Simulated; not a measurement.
# Band extrema and thermoelectric coefficients of MgO (Periclase)

Wanted: the gap, valleys, effective masses and constant-relaxation-time transport of MgO (Periclase).

Method: DFT PBEsol, scalar-relativistic, plane waves, norm-conserving pseudopotentials.

The experiments to compare with:

For MgO, rocksalt (bulk crystal), “Electronic structure of alkaline earth and post-transition metal oxides” (2009, arxiv:0908.1581) quotes earlier work: band gap (literature experimental gap) 7.83 eV [Literature value based on experiment; other listed experimental values range from 7.7 to …].

The database entry behind the starting cell differs from later determinations by our own check (about 0.1 % long), so it need not match the best structure at ambient conditions.

### 1. Set-up

Symmetry: Fm-3m, No. 225, cubic system. The conventional cell has a = 4.217 Å, b = 4.217 Å, c = 4.217 Å, α = 90.00°, β = 90.00°, γ = 90.00°. Nearest to Mg lie 6 O at 2.11 Å. O has 6 Mg at 2.11 Å nearest. Farther neighbours and most contacts between anions are not listed.

### 2. A first look on a coarse mesh

A coarse mesh with broad smearing shows cheaply whether there is a gap and how far the cell is from rest. The later settings follow from it.

input.yaml

```yaml
crystal:
  lattice:
    - [0.0, 2.1085, 2.1085]
    - [2.1085, 0.0, 2.1085]
    - [2.1085, 2.1085, 0.0]
  atoms:
    - { symbol: Mg, position: [0.0, 0.0, 0.0] }
    - { symbol: O, position: [0.5, 0.5, 0.5] }
kpoints:
  mp_grid: { grid: [8, 8, 8] }
hamiltonian:
  xc: pbesol
  pseudopotentials: { kind: nc }
scf:
  occupations: { method: gaussian, width: 0.05 }
output:
  forces: true
  stress: true
  eigenvalues: true
```

On the command line:

```console
> dft run input.yaml --threads 4 --pin off --max-ram 9216MiB --backend cpu --events-out ev --progress --plain --runs-dir out
```

Numbers of over 12 decimals in the logs are rounded to 6 here.

What it wrote:

```text
Engine: dft, aarch64-unknown-linux-gnu
Pseudopotentials: kind: nc
Pseudopotential: Mg, nc, valence charge 10, recommended cutoff 1142.878222 eV (normal), Mg.nc.paw (PseudoDojo's, or run here from an input of PseudoDojo's)
Pseudopotential: O, nc, valence charge 6, recommended cutoff 1142.878222 eV (normal), O.nc.paw (PseudoDojo's, or run here from an input of PseudoDojo's)
Functional definition: PBEsol
  exchange = pbesol_x
  correlation = pbesol_c
Crystal: 2 atoms, lattice volume = 18.748 Å³
Basis set: ecut = 1142.878222 eV, 1639 PW (Γ), exchange–correlation on 72×72×72 points (8 copies of the dense FFT grid, shifted against one another)
Bands: 12, of which v1, the nominal top of the filled ones, is band 8 counted from 1 (7 counted from 0)
Symmetry: 48 space group operations
Space group: Fm-3m (ITA 225), of the structure as read, at distance tolerance 2.7e-5 Å
k-points: 29 of 512
Non-local potential: Mg, projectors of the file, l = 0: 2, l = 1: 2
Non-local potential: O, projectors of the file, l = 0: 2, l = 1: 2, l = 2: 1
Initial density: superposition of atomic densities (chi_scale 0.1, normalization cell, long waves kept (reshape's long-wave potential 0.00 eV rms))
Initial wavefunctions: pseudopotential atomic-orbital guess
Functional: x = pbesol(κ = 0.804, μ = 0.123457), c = pbesol(β = 0.046)
SCF iter   1: F=—  HF=-2065.988254 eV  |F-HF|=—  |Δ(HF+E_count)|=         —  Δρ=9.35e-2  dr2=7.08e-1  ethr=3.10e-3  ⟨swp⟩=5.6  Hψ=2212  notcnv=0
preconditioner: auto → none  [insulator: Δε(μ)=4.411 eV  Ē_g=18.162 eV  σ=0.050 eV  W_gap=1.00  n_scr=8 (ndim 8)  ℏωp=24.3 eV  f_vac=0.000  D(μ)=0.00/eV (n_scr^D=0)  ε∞_Penn≈2.8]
SCF iter   2: F=—  HF=-2065.693888 eV  |F-HF|=—  |Δ(HF+E_count)|=   2.94e-1  Δρ=3.08e-2  dr2=8.81e-2  ethr=3.10e-3  ⟨swp⟩=2.4  Hψ=870  notcnv=0
SCF iter   3: F=—  HF=-2065.676848 eV  |F-HF|=—  |Δ(HF+E_count)|=   1.70e-2  Δρ=9.01e-3  dr2=4.76e-3  ethr=5.51e-4  ⟨swp⟩=2.1  Hψ=662  notcnv=0
SCF iter   4: F=—  HF=-2065.677428 eV  |F-HF|=—  |Δ(HF+E_count)|=   5.80e-4  Δρ=4.11e-3  dr2=2.38e-3  ethr=2.97e-5  ⟨swp⟩=2.0  Hψ=569  notcnv=0
SCF iter   5: F=—  HF=-2065.676934 eV  |F-HF|=—  |Δ(HF+E_count)|=   4.94e-4  Δρ=2.95e-4  dr2=3.50e-6  ethr=1.49e-5  ⟨swp⟩=2.0  Hψ=453  notcnv=0
SCF iter   6: F=—  HF=-2065.676846 eV  |F-HF|=—  |Δ(HF+E_count)|=   8.72e-5  Δρ=5.58e-5  dr2=9.81e-8  ethr=6.25e-10  ⟨swp⟩=5.3  Hψ=1953  notcnv=0
SCF iter   7: F=-2065.676846 eV  HF=-2065.676846 eV  |F-HF|=2.91e-11  |Δ(HF+E_count)|=   1.32e-8  Δρ=2.41e-6  dr2=3.46e-10  ethr=6.13e-10  ⟨swp⟩=3.0  Hψ=1327  notcnv=0
SCF 1 converged in 7 iterations: F = -2065.676846 eV  dr2 = 3.46e-10
SCF converged after 7 iterations
Free energy (F): -2065.676846 eV
Harris-Foulkes:  -2065.676846 eV  (|F-HF|=2.91e-11)
Internal energy: -2065.676846 eV  (E = F + TS)
E sigma→0 (E₀):  -2065.676846 eV
Fermi energy:    10.208417 eV
--- Per-component energies (eV) ---
  E_band       = -294.698838
  E_kinetic    = 1229.785274
  E_local      = -1677.617433  (includes V_loc(G=0)·N_el)
  E_nonlocal   = -565.725825
  E_hartree    = 563.416627
  E_xc         = -327.678612
  E_vxc        = -407.974603  (∫ρ·V_xc dr)
  E_ewald      = -1287.856876
  E_smearing   = -0.000000  (= −TS)
  E_closure    = 0.000000  (closes the sum)
  Σ components = -2065.676846   (vs F -2065.676846, Δ=0.00e0)
--- Forces (eV/Å), atoms counted from 1 ---
  atom   1  Mg    -0.00000000     0.00000000     0.00000000
  atom   2  O      0.00000000    -0.00000000    -0.00000000
  max |Σ_I F_I| component: 6.48e-29 eV/Å
--- Stress (GPa, compression-positive) ---
       -0.364102       0.000000      -0.000000
       -0.000000      -0.364102       0.000000
       -0.000000       0.000000      -0.364102
  P = ⅓ Tr σ = -0.3641 GPa (-3.641 kbar)
--- Band table (eV; the first three rows and the last of 29) ---
  k-point 0: bands = [... 4 lower, -9.2249, 7.8928, 7.8928, 7.8928, 12.5234, 23.6586, 23.6586, 23.6586]
  k-point 1: bands = [... 4 lower, -9.0545, 6.9325, 7.7913, 7.7913, 13.4377, 21.9153, 24.0077, 24.0077]
  k-point 2: bands = [... 4 lower, -8.6123, 5.2219, 7.5572, 7.5572, 14.8703, 20.3388, 24.4581, 24.4581]
  k-point 28: bands = [... 4 lower, -7.5931, 4.9324, 4.9324, 6.1193, 19.4000, 19.4000, 19.9470, 23.2688]
```

Wall time 1.2 s (4 threads of Arm Neoverse V1, shared host); peak memory 0.28 GiB; 2.6 s of CPU time.

Numbers from this step:

* free energy: -2065.6768 eV
* pressure: -0.3641 GPa
* energy per atom: -1032.8384 eV
* volume per atom: 9.374 Å³
* VBM k: 0, 0, 0
* CBM k: 0, 0, 0
* gap on the ground-state mesh: 4.631 eV
* direct gap on the ground-state mesh: 4.631 eV

The cell starts near rest (-0.4 GPa), and the mesh shows a gap of 4.63 eV.

### 3. The cell as tabulated

The cell keeps its given size, so that the results do not carry the functional's error in volume. Symmetry or small forces leave the ions in place.

input.yaml, the sections that differ from step 2:

```yaml
kpoints:
  mp_grid: { grid: [10, 10, 10] }
scf:
  occupations: { method: gaussian, width: 0.02 }
output:
  forces: true
  stress: true
  eigenvalues: true
  populations: true
  write_density: true
  write_potential: true
  elf: true
  volumetric_format: npy
# crystal, hamiltonian: as in step 2
```

What it wrote:

```text
[...]
Crystal: 2 atoms, lattice volume = 18.748 Å³
Basis set: ecut = 1142.878222 eV, 1639 PW (Γ), exchange–correlation on 72×72×72 points (8 copies of the dense FFT grid, shifted against one another)
Bands: 12, of which v1, the nominal top of the filled ones, is band 8 counted from 1 (7 counted from 0)
Symmetry: 48 space group operations
[...]
k-points: 47 of 1000
[...]
SCF iter   1: F=—  HF=-2065.988177 eV  |F-HF|=—  |Δ(HF+E_count)|=         —  Δρ=9.35e-2  dr2=7.08e-1  ethr=3.10e-3  ⟨swp⟩=5.2  Hψ=3631  notcnv=0
[...]
SCF iter   7: F=-2065.676874 eV  HF=-2065.676874 eV  |F-HF|=3.00e-11  |Δ(HF+E_count)|=   1.64e-8  Δρ=2.24e-6  dr2=3.01e-10  ethr=5.75e-10  ⟨swp⟩=6.0  Hψ=3195  notcnv=0
SCF 1 converged in 7 iterations: F = -2065.676874 eV  dr2 = 3.01e-10
SCF converged after 7 iterations
Free energy (F): -2065.676874 eV
[...]
Internal energy: -2065.676874 eV  (E = F + TS)
E sigma→0 (E₀):  -2065.676874 eV
Fermi energy:    10.208138 eV
[...]
--- Stress (GPa, compression-positive) ---
       -0.363231       0.000000      -0.000000
       -0.000000      -0.363231      -0.000000
       -0.000000       0.000000      -0.363231
  P = ⅓ Tr σ = -0.3632 GPa (-3.632 kbar)
--- Band table (eV; the first three rows and the last of 47) ---
  k-point 0: bands = [... 4 lower, -9.2249, 7.8928, 7.8928, 7.8928, 12.5234, 23.6585, 23.6585, 23.6585]
  k-point 1: bands = [... 4 lower, -9.1146, 7.2363, 7.8263, 7.8263, 13.1529, 22.3557, 23.8927, 23.8927]
  k-point 2: bands = [... 4 lower, -8.8115, 5.9104, 7.6576, 7.6576, 14.3417, 20.8104, 24.3512, 24.3512]
  k-point 46: bands = [... 4 lower, -7.5993, 4.5490, 5.3581, 6.1581, 18.7712, 19.6226, 19.9267, 23.6761]
--- Löwdin populations: 2 sites ---
  site symbol       q [e]
     0     Mg      8.4826
     1      O      7.3543
  spilling = 0.010191 (of n_electrons = 16.000000)
```

Run time: 1.2 s. Hardware: 4 threads; peak memory 0.31 GiB.

This step gave:

```yaml
free_energy: -2065.6769 eV
pressure: -0.3632 GPa
```

ELF in the ac plane of the conventional cell at fractional y = 0.000, with atoms of Mg and O within 0.2 Å of it. It is the smooth field of the valence electrons, not physical close to the nuclei.

Ten even steps from '0' (0.06) to '9' (0.82), each cell a mean:
```
99228975995059
63016999984015
00003688751000
55310122210145
99730023101589
89950399712799
28950695932895
59950599922897
99840156301699
87510000000368
22101455531012
31015899973002
97127998995039
59328952895069
```
Columns run along a (4.2 Å), rows up along c (4.2 Å), edges of the conventional cell, whose origin can differ from the input's. Atoms in or near the plane, at fractional coordinates: Mg at (0.00, 0.00), Mg at (0.50, 0.50), O at (0.50, 0.00), O at (0.00, 0.50).

Electrostatic potential energy in the ac plane of the conventional cell at fractional y = 0.000, with atoms of Mg and O within 0.2 Å of it. With pseudopotentials it is smooth inside the atoms' cores, unlike the true potential.

Ten even steps from '0' (-78 eV) to '9' (11 eV), each cell a mean:
```
04799831599862
57899987899986
89999999999998
99999999999999
89999877899999
47999742589985
04898500279971
15998620479983
78999865789998
99999988999999
99999999999999
78999998999987
25899854799974
02799710489850
```
Columns run along a (4.2 Å; values clipped at the 3rd and 97th percentile), rows up along c (4.2 Å), edges of the conventional cell, whose origin can differ from the input's. Atoms in or near the plane, at fractional coordinates: Mg at (0.00, 0.00), Mg at (0.50, 0.50), O at (0.50, 0.00), O at (0.00, 0.50).

Valence density in the ac plane of the conventional cell at fractional y = 0.000, with atoms of Mg and O within 0.2 Å of it. It is the smooth field of the valence electrons, not physical close to the nuclei.

Ten steps, logarithmic in the rise over the least value, from '0' (0 e/Å³) to '9' (21 e/Å³), each cell a mean:
```
97312577641159
64001355421025
10000123210001
21000011000011
43200033200124
65310478620246
66421699831357
76411599731257
54210256400135
32100011000012
10000112100001
32001244320003
86202466531047
98313576642169
```
Columns run along a (4.2 Å), rows up along c (4.2 Å), edges of the conventional cell, whose origin can differ from the input's. Atoms in or near the plane, at fractional coordinates: Mg at (0.00, 0.00), Mg at (0.50, 0.50), O at (0.50, 0.00), O at (0.00, 0.50).

### 4. Bands over the whole zone

Transport needs the bands over the whole zone. They are solved at fixed density on 20×20×20 points, with empty bands.

input.yaml, the sections that differ from step 3:

```yaml
kpoints:
  mp_grid: { grid: [10, 10, 10] }
  band_path:
    path:
      - [[0.0, 0.0, 0.0], [0.5, 0.0, 0.5], [0.625, 0.25, 0.625]]
      - [[0.375, 0.375, 0.75], [0.0, 0.0, 0.0], [0.5, 0.5, 0.5], [0.5, 0.25, 0.75], [0.5, 0.0, 0.5]]
    npoints: 8
scf:
  occupations: { method: gaussian, width: 0.01 }
  n_extra_bands: 8
output:
  eigenvalues: true
  boltztrap: { nscf_kmesh: [20, 20, 20] }
checkpoint:
  read: start.run
  write: ck
  compress: false
  write_wavefunctions: false
  write_every: 100000
# crystal, hamiltonian: as in step 3
```

What it wrote:

```text
Warning: checkpoint.read: basis.xc_grid differs: saved 2, current 1 (points along each axis for each point of the dense box; where the key is left out runs that use forces, runs that use the stress, dielectric runs by a finite field, finite-displacement phonons, runs of phonons.displacement_patterns under a GGA or a meta-GGA, phonons by method: dfpt, dielectric runs by the response, runs on support functions, runs on [...]
[...]
Crystal: 2 atoms, lattice volume = 18.748 Å³
Basis set: ecut = 1142.878222 eV, 1639 PW (Γ)
Bands: 16, of which v1, the nominal top of the filled ones, is band 8 counted from 1 (7 counted from 0)
Symmetry: 48 space group operations
[...]
k-points: 47 of 1000
[...]
iter 1 solved again at ethr=1.79e-7 eV; its pass at ethr=3.10e-3 eV (dr2=2.87e-5 eV) is discarded
SCF iter   1: F=—  HF=-2065.676964 eV  |F-HF|=—  |Δ(HF+E_count)|=         —  Δρ=3.02e-6  dr2=3.23e-10  ethr=1.79e-7  ⟨swp⟩=3.6  Hψ=6531  notcnv=0
eigensolver tolerance schedule: the retry pair's looser diagonalisation over-reported the residual by 88764.53 of it (diagonalisation noise at an unbounded share of the residual, at the tolerance the schedule requests for it); recorded, not acted on — ethr = c·dr2/N_el stays at c = 1.0e-1
[...]
SCF iter   2: F=-2065.676964 eV  HF=-2065.676964 eV  |F-HF|=1.40e-10  |Δ(HF+E_count)|=   1.28e-8  Δρ=1.77e-6  dr2=2.35e-10  ethr=2.02e-12  ⟨swp⟩=5.4  Hψ=2737  notcnv=0
SCF 1 converged in 2 iterations: F = -2065.676964 eV  dr2 = 2.35e-10
NSCF: frozen V_eff on 50 k-points
[...]
SCF converged after 2 iterations
Free energy (F): -2065.676964 eV
[...]
Internal energy: -2065.676964 eV  (E = F + TS)
E sigma→0 (E₀):  -2065.676964 eV
Fermi energy:    10.208105 eV
[...]
--- Band table (eV; the first three rows and the last of 47) ---
  k-point 0: bands = [... 4 lower, -9.2249, 7.8928, 7.8928, 7.8928, 12.5234, 23.6586, 23.6586, 23.6586, ... 4 higher]
  k-point 1: bands = [... 4 lower, -9.1146, 7.2363, 7.8263, 7.8263, 13.1529, 22.3557, 23.8927, 23.8927, ... 4 higher]
  k-point 2: bands = [... 4 lower, -8.8115, 5.9104, 7.6576, 7.6576, 14.3417, 20.8104, 24.3512, 24.3512, ... 4 higher]
  k-point 46: bands = [... 4 lower, -7.5993, 4.5490, 5.3581, 6.1581, 18.7712, 19.6226, 19.9267, 23.6760, ... 4 higher]
```

The job ended after 3.4 s (4 threads; peak memory 0.38 GiB).

Numbers from this step:

```
free energy     : -2065.6770 eV
energy per atom : -1032.8385 eV
```

The electronic bands at the labelled points (eV, zero at the Fermi level of the run; v1 is the highest filled band, c1 the lowest empty one):

| point | v3 | v2 | v1 | c1 |
| --- | --- | --- | --- | --- |
| Γ | -2.31 | -2.31 | -2.31 | 2.31 |
| halfway | -4.96 | -3.05 | -3.05 | 5.65 |
| X | -6.40 | -3.66 | -3.66 | 6.71 |
| halfway | -6.25 | -4.12 | -3.61 | 7.09 |
| U | -5.81 | -5.03 | -3.46 | 7.65 |
| jump to K | -5.81 | -5.03 | -3.46 | 7.65 |
| halfway | -5.26 | -3.50 | -2.70 | 5.74 |
| Γ | -2.31 | -2.31 | -2.31 | 2.31 |
| halfway | -4.99 | -2.65 | -2.65 | 4.66 |
| L | -6.96 | -2.96 | -2.96 | 5.43 |
| halfway | -6.33 | -4.25 | -3.30 | 7.21 |
| W | -5.28 | -5.28 | -4.09 | 9.19 |
| halfway | -6.10 | -4.22 | -3.88 | 7.58 |
| X | -6.40 | -3.66 | -3.66 | 6.71 |

The electronic bands as a text plot (rows in eV, shown from -7.0 to 8.3 only):

```
    8.0 |                  +                           +
    7.4 |         +    ++++ ++                        +      ++
    6.7 |       ++ ++++       ++                     +         ++
    6.1 |                                           +
    5.5 |     ++                +              +++++
    4.8 |    +                   ++         +++
    4.2 |                                  +
    3.5 |  ++                      ++    ++
    2.9 | +                          +
    2.3 |+                            +++
    1.6 |
    1.0 |
    0.4 |
   -0.3 |
   -0.9 |
   -1.5 |
   -2.2 |**                        ********
   -2.8 | ******            **********  *  **********
   -3.5 |  **   ************    *  **    **         *****      **
   -4.1 |    *        ***     **           *         **  *******
   -4.7 |     **         ** **   **         *          **  **
   -5.4 |       **         *    *                        ***
   -6.0 |         ***  **** ****             **        **   ***
   -6.6 |            **                        ********        **
         Γ           X  U|K            Γ         L        W     X
```

On this path the gap is direct, 4.63 eV, with the valence top at Γ and the conduction bottom at Γ.

### 5. Effective masses

The curvature is taken from levels at small steps around each extremum, in 13 directions and at two step lengths.

input.yaml, the sections that differ from step 4:

```yaml
kpoints:
  mp_grid: { grid: [10, 10, 10] }
output:
  eigenvalues: true
  eigenstates:
    kpoints:
      - [0.0, 0.0, 0.0]
      - [0.0, 0.002684626, 0.002684626]
      - [0.002684626, 0.0, 0.002684626]
      - [0.002684626, 0.002684626, 0.0]
      - [0.001898317, 0.001898317, 0.003796634]
      - [-0.001898317, 0.001898317, 0.0]
      - [0.001898317, 0.003796634, 0.001898317]
      - [-0.001898317, 0.0, 0.001898317]
      [... 98 more points cut here ...]
# crystal, hamiltonian, scf, checkpoint: as in step 4
```

What it wrote:

```text
[...]
Crystal: 2 atoms, lattice volume = 18.748 Å³
Basis set: ecut = 1142.878222 eV, 1639 PW (Γ)
Bands: 16, of which v1, the nominal top of the filled ones, is band 8 counted from 1 (7 counted from 0)
Symmetry: 48 space group operations
[...]
k-points: 47 of 1000
[...]
SCF iter   2: F=-2065.676964 eV  HF=-2065.676964 eV  |F-HF|=1.40e-10  |Δ(HF+E_count)|=   1.28e-8  Δρ=1.77e-6  dr2=2.35e-10  ethr=2.02e-12  ⟨swp⟩=5.4  Hψ=2737  notcnv=0
SCF 1 converged in 2 iterations: F = -2065.676964 eV  dr2 = 2.35e-10
[...]
SCF converged after 2 iterations
Free energy (F): -2065.676964 eV
[...]
Internal energy: -2065.676964 eV  (E = F + TS)
E sigma→0 (E₀):  -2065.676964 eV
Fermi energy:    10.208105 eV
[...]
--- Band table (eV; the first three rows and the last of 47) ---
  k-point 0: bands = [... 4 lower, -9.2249, 7.8928, 7.8928, 7.8928, 12.5234, 23.6586, 23.6586, 23.6586, ... 4 higher]
  k-point 1: bands = [... 4 lower, -9.1146, 7.2363, 7.8263, 7.8263, 13.1529, 22.3557, 23.8927, 23.8927, ... 4 higher]
  k-point 2: bands = [... 4 lower, -8.8115, 5.9104, 7.6576, 7.6576, 14.3417, 20.8104, 24.3512, 24.3512, ... 4 higher]
  k-point 46: bands = [... 4 lower, -7.5993, 4.5490, 5.3581, 6.1581, 18.7712, 19.6226, 19.9267, 23.6760, ... 4 higher]
```

Run time: 1.8 s. Hardware: 4 threads; peak memory 0.3 GiB.

This step gave:

* gap: 4.631 eV
* least direct gap at the extrema: 4.631 eV

Principal masses from central differences at 0.008 and 0.03 1/Å; none where several bands meet, where no mass tensor could be fitted or where the gap at the point is too small for a parabola. Band extrema:

| band | point | k1 | k2 | k3 | valleys in the zone | degeneracy | E - E_VBM (eV) | direct gap there (eV) | m1 (m_e) | m2 (m_e) | m3 (m_e) | DOS mass of one valley (m_e) | conductivity mass (m_e) | non-parabolicity (1/eV) |
| --- | --- | --- | --- | --- | --- | --- | --- | --- | --- | --- | --- | --- | --- | --- |
| conduction | Γ | 0 | 0 | 0 | 1 | 1 | 4.631 | 4.631 | 0.343 | 0.343 | 0.343 | 0.343 | 0.343 | - |
| valence | Γ | 0 | 0 | 0 | 1 | 3 | 0 | 4.631 | - | - | - | - | - | - |

Cartesian directions of the cell. Directional masses, by row:

| band | point | branch from the edge | offset from the edge (eV) | m along 100 (m_e) | m along 010 (m_e) | m along 001 (m_e) | m along 110 (m_e) | m along 101 (m_e) | m along 011 (m_e) | m along 111 (m_e) |
| --- | --- | --- | --- | --- | --- | --- | --- | --- | --- | --- |
| conduction | Γ | 1 | 0 | 0.343 | 0.343 | 0.343 | 0.343 | 0.343 | 0.343 | 0.343 |
| valence | Γ | 1 | 0 | 2.1 | 2.1 | 2.1 | 5.83 | 5.83 | 5.83 | 3.66 |
| valence | Γ | 2 | 0 | 2.1 | 2.1 | 2.1 | 2.09 | 2.09 | 2.09 | 3.66 |
| valence | Γ | 3 | 0 | 0.385 | 0.385 | 0.385 | 0.345 | 0.345 | 0.345 | 0.333 |

Band alignment, in eV, zero at the valence-band maximum:

|  | energy (eV) |
| --- | --- |
| conduction Γ | 4.63 |
| valence Γ | 0.00 |
| valence Γ | 0.00 |
| valence Γ | 0.00 |

The refined gap is 4.631 eV, within a few meV of the value on the ground-state mesh. The valence top is threefold here, which spin–orbit coupling would split.

[end of part 1 of 2]

[Launcher and loader lines and one remark on files are left out of these logs.]

[Logs are printed without paths, hosts, clocks, repeated set-up lines and the standing remarks that a program may print on its own settings, such as how far it seeks lower states.]

[Hosts, paths, dates, database ids (printed as entryN), source tags and the programs' standing remarks are cut or masked in the printed files.]
